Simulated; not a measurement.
Records of electronic-structure calculations. Some values are withheld and marked by numbers in brackets.

### Ba2FeReO6: parallel and opposed starts

It takes space group Fm-3m (No. 225, cubic). The conventional cell has a = 8.159 Å, b = 8.159 Å, c = 8.159 Å, α = 90.00°, β = 90.00°, γ = 90.00°. Nearest to Ba lie 12 O at 2.89 Å. Nearest to Fe lie 6 O at 2.10 Å. Re has 6 O at 1.98 Å nearest. Nearest to O lie 1 Re at 1.98 Å and 1 Fe at 2.10 Å and 4 Ba at 2.89 Å. Farther neighbours and most contacts between anions are not listed.

```
Ba Fe Re O
1.0
     0.00000    4.07967    4.07967
     4.07967    0.00000    4.07967
     4.07967    4.07967    0.00000
Ba Fe Re O
2 1 1 6
Direct
  0.25000 0.25000 0.25000
  0.75000 0.75000 0.75000
  0.00000 0.00000 0.00000
  0.50000 0.50000 0.50000
  0.74314 0.25686 0.74314
  0.25686 0.74314 0.25686
  0.25686 0.74314 0.74314
  0.25686 0.25686 0.74314
  0.74314 0.25686 0.25686
  0.74314 0.74314 0.25686
```

```
method                            : PBE with U = 4.5 eV on Fe d and U = 1.5 eV on Re d; plane-wave spin-polarised DFT, collinear, PAW, self-consistent single point; PAW set soft_1 (and 2 further levels or steps)
program                           : unnamed code
settings of one run               : cutoff 420 eV, 6×6×6 k-mesh, Fermi-Dirac occupations, smearing width 0.05 eV, start orbitals atoms, PAW set soft 1
cost                              : 4 runs, 79 min in all on 4 threads of Arm Neoverse V1, shared host (the runs of this entry)
notes                             : The program’s warnings: filled band counts differ across k points and symmetry narrowed by occupation matrices. Functional: PBE with U = 4.5 eV on Fe d and U = 1.5 eV on Re d. The cell is a computed entry of a database, at its computed volume; whether it is the phase that this substance takes at low temperature was not checked, so the results belong to this structure alone. The self-consistent state leaves out spin–orbit coupling, though moments sit on 4d or 5d atoms. This state has no gap, for one spin at least. Whether the real crystal is a metal was not checked: [rest of the remark cut]
lowest state found                : ferrimagnetic (initial ferri +−)
largest site moment in that state : [1]
net moment a cell in that state   : 3 μB
```

Fill in the bracketed values.

[1] largest site moment in that state (Ba2FeReO6): 3.46 μB. Of the runs that finished, the ferrimagnetic state from the start «ferri +−» lies lowest, with moments up to 3.46 μB.

[Logs and program files are shortened in this print: banners, set-up blocks, solver, clock and traceback lines can be left out without a mark of their own.]

[Logs are printed without paths, hosts, clocks, repeated set-up lines and the standing remarks that a program may print on its own settings, such as how far it seeks lower states.]

[Hosts, paths, dates, database ids (printed as entryN), source tags and the programs' standing remarks are cut or masked in the printed files.]

[Where a cell is said to come from a database of computed structures, the database is the Materials Project.]
